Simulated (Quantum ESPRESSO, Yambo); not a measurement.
# TePb (Fm-3m): G0W0 on several meshes in Yambo, part 2 of 2

Wanted: mesh dependence of G0W0 for TePb (Fm-3m).

Quantum ESPRESSO 7.5 and Yambo 5.3.0; PBE and many-body steps on it, plane waves. Known limits of the many-body steps: not at the basis limit; exchange with frozen shells missing; no spin-orbit coupling; coarse k mesh.

So far. Step 4 (4×4×4): The gap on the mesh goes from 0.74 eV to 1.10 eV, a correction of +0.37 eV. Step 5 (Empty states on the mesh, 2×2×2 mesh, 191 bands): On this mesh the gap is 0.736 eV.

**6. Conversion and set-up**

This step: Yambo 5.3.0; conversion and set-up on PBE, plane waves, norm-conserving pseudopotentials.

Command:

```console
(cd o/x.save; p2y > p2y.log; mv SAVE ../..); yambo > setup.log
```

What it wrote:

```text
 Yambo, version 5.3.0

 [02] CORE Variables Setup
 =========================

  [02.01] Unit cells
  ==================

  Cell kind             :  FCC
  Atoms in the cell     :  Te  Pb
  number of Te atoms    :  1
  number of Pb atoms    :  1

  List of atomic masses
  Mass of Te    :  127.6000
  Mass of Pb    :  207.2000

  List of atomic coordinates    : [cc]
  Te1       :  6.105705  6.105705  6.105705  order 1
  Pb1       :  0.000000  0.000000  0.000000  order 2

  Alat factors          :  6.105705  6.105705  6.105705 [a.u.]
  Direct lattice volume :  455.2369 [a.u.]
[...]
0.000000  0.000000  0.000000  0.000000  0.000000  0.000000  0.000000  0.000000

 [03] Transferred momenta grid and indexing
 ==========================================

 IBZ Q-points                                      :  3
 BZ  Q-points                                      :   8

 K/Q-points units:
 rlu = crystal or reduced units; cc = cartesian coordinates; iku = interal k-units

 Q [1]          [rlu]:  0.000000  0.000000  0.000000
 Q [2]          [rlu]: -0.25308E-17 -0.25308E-17 -0.50000
 Q [3]          [rlu]: -0.14476E-16 -0.50000     -0.50000

  [03.01] X indexes
  =================

   [03.01.01] Sigma indexes
   ========================

 [06] Game Over & Game summary
```

**7. 2×2×2**

This step: G0W0 on PBE, plane waves, norm-conserving pseudopotentials.

The input, gw11.in:

```
HF_and_locXC
gw0
dyson
ppa
em1d
rim_cut
RandQpts= 1000000
RandGvec= 1 RL
EXXRLvcs= 68 Ry
VXCRLvcs= 272 Ry
Chimod= "HARTREE"
% BndsRnXp
 1 | 191 |
%
NGsBlkXp= 10.5 Ry
% LongDrXp
 1 | 1 | 1 |
%
% GbndRnge
 1 | 191 |
%
DysSolver= "n"
ExtendOut
PPAPntXp= 27.21138 eV
% QPkrange
 2 | 2 | 14 | 17 |
 1 | 1 | 14 | 17 |
%
```

Command:

```console
OMP_NUM_THREADS=1 mpirun -n 4 yambo -F gw11.in -J gw11 -C gw11 > gw11.log
```

What it wrote:

```text
 Yambo, version 5.3.0

 [02] CORE Variables Setup
 =========================

  [... cell, symmetries and grids as in the set-up ...]

  [02.05] Energies & Occupations
  ==============================

  [X] === General ===
  [X] Electronic Temperature                        :  0.000000  0.000000 [eV K]
  [X] Bosonic    Temperature                        :  0.000000  0.000000 [eV K]
  [X] Finite Temperature mode                       : no
  [X] El. density                                   :  0.44471E+24 [cm-3]
  [X] Fermi Level                                   :  9.034842 [eV]

  [X] === Gaps and Widths ===
  [X] Conduction Band Min                           :  0.735770 [eV]
  [X] Valence Band Max                              :  0.000000 [eV]
  [X] Filled Bands                                  :  15
  [X] Empty Bands                                   :   16  191
  [X] Direct Gap                                    :  0.735770 [eV]
  [X] Direct Gap localized at k                     :  2
  [X] Indirect Gap                                  :  0.735770 [eV]
  [X] Indirect Gap between kpts                     :  2  2
  [X] Last valence band width                       :  2.796853 [eV]
  [X] 1st conduction band width                     :  3.364626 [eV]

 [03] Transferred momenta grid and indexing
 ==========================================

 IBZ Q-points                                      :  3
 BZ  Q-points                                      :   8

 K/Q-points units:
 rlu = crystal or reduced units; cc = cartesian coordinates; iku = interal k-units

 Q [1]          [rlu]:  0.000000  0.000000  0.000000
 Q [2]          [rlu]: -0.25308E-17 -0.25308E-17 -0.50000
 Q [3]          [rlu]: -0.14476E-16 -0.50000     -0.50000

 [04] Coloumb potential Random Integration (RIM)
[...]
QP @ state[ 1 ] b range:  14  17

 [xc] Functional : Perdew, Burke & Ernzerhof(X)+Perdew, Burke & Ernzerhof(C)
 [xc] LIBXC used to calculate xc functional
  PP Number of Atomic Species                      :  2
  NLCC RL compoments                               :   34429
  PP Number of Atomic Species                      :  2
  NLCC RL compoments                               :   34429

 [xc] E_xc :  -17.30854 [Ha]
      E_xc :  -34.61708 [Ry]

  Local XC kind (lXC) : Perdew, Burke & Ernzerhof(X)+Perdew, Burke & Ernzerhof(C)
  Non-Local XC kind (nlXC) : Hartree-Fock

  Corrections @ K [1] :  [eV]
 <14|nlXC|14> = -14.73275 -0.12659E-16 <14|lXC|14> = -11.62401  0.11801E-16
 <15|nlXC|15> = -14.73275 -0.16176E-16 <15|lXC|15> = -11.62401 -0.35403E-16
 <16|nlXC|16> = -6.990465 -0.68677E-17 <16|lXC|16> = -10.66942 -0.18882E-15
[...]
Corrections @ K [2] :  [eV]
[...]
<16|nlXC|16> = -6.181913  0.38271E-18 <16|lXC|16> = -9.595786 -0.70806E-16
 <17|nlXC|17> = -6.586526  0.16550E-17 <17|lXC|17> = -9.862670  0.47204E-16

 [08] Dyson equation: Newton solver
 ==================================

  [08.01] G0W0 (W PPA)
  ====================

  [  GW  ] Bands range     :    1  191
  [GW/PPA] G damping       :  0.100000 [eV]

  QP @ state[ 1 ] K range:  1  2
  QP @ state[ 1 ] b range:  14  17

   Sc/G bands                                       :    1  191
   Sc/G damping                                     :  0.100000 ev
   Sc bands terminator                              : no
   Sx RL components                                 :   4381

   QP @ state[ 1 ] K range                          :  1  2
   QP @ state[ 1 ] b range                          :  14  17
   GF energies kind                                 : Perdew, Burke & Ernzerhof(X)+Perdew, Burke & Ernzerhof(C)
   GF WF`s kind                                     : Perdew, Burke & Ernzerhof(X)+Perdew, Burke & Ernzerhof(C)
   Xs energies kind                                 : Perdew, Burke & Ernzerhof(X)+Perdew, Burke & Ernzerhof(C)
   Xs WF`s kind                                     : Perdew, Burke & Ernzerhof(X)+Perdew, Burke & Ernzerhof(C)

 [11] Game Over & Game summary
```

This step gave:

```
G0W0 gap on the points computed              : 1.288 eV
starting gap on the mesh                     : 0.7358 eV
k of the valence top                         : 0, 0, -0.5
k of the conduction bottom                   : 0, 0, -0.5
least direct G0W0 gap on the computed points : 1.288 eV
Z at the valence top                         : 0.8179
Z at the conduction bottom                   : 0.8265
```

Against G0W0 in Yambo (4×4×4 mesh, 191 bands, screening to 142.9 eV, Godby-Needs plasmon pole), the gap moves by +0.186 eV.

**8. The runs together**

```csv
run,mesh,bands,screening cutoff (eV),DFT gap (eV),gap on the mesh (eV),direct (eV)
4×4×4,4×4×4,191,142.9,0.736,1.102,1.102
2×2×2,2×2×2,191,142.9,0.736,1.288,1.288
```

**9. What came out**

```yaml
4x4x4: 1.102 eV
2x2x2: 1.288 eV
known_limits: not at the basis limit; exchange with frozen shells missing; no spin-orbit coupling; coarse k mesh
```

**Reading.** 2×2×2: +0.186 eV against 4×4×4. Bands and cutoff are finite, so the gap is not at the basis limit. The miss can reach some tenths of an eV and take either sign; the mesh is an error of its own. In the G0W0 runs levels were corrected at 2 k points alone, so a gap called «on the mesh» is the least over those, and an edge elsewhere would be missed. The 4×4×4 mesh is coarse for this cell, which bears on the long-range parts of exchange and screening. Where an edge is built on 6p states of lead, bismuth or thallium, scalar-relativistic gaps usually stand too wide, by a few tenths to over one eV. The norm-conserving file of at least one element keeps a d shell over frozen s and p shells of the same row. Exchange with those shells is missing from the self-energy, an error of 0.3 to 0.9 eV in cases checked, whose sign depends on which edge lies on those atoms. The many-body steps are scalar-relativistic: spin-orbit coupling is not in them.

[Paths, hosts, dates, memory and timing lines, banners, echoed tables and standing remarks are left out of the program output.]

[Logs are printed without paths, hosts, clocks, repeated set-up lines and the standing remarks that a program may print on its own settings, such as how far it seeks lower states.]

[Runs of the session that timed out or met a known fault of the program may be left out.]

[Hosts, paths, dates, database ids (printed as entryN), source tags and the programs' standing remarks are cut or masked in the printed files.]
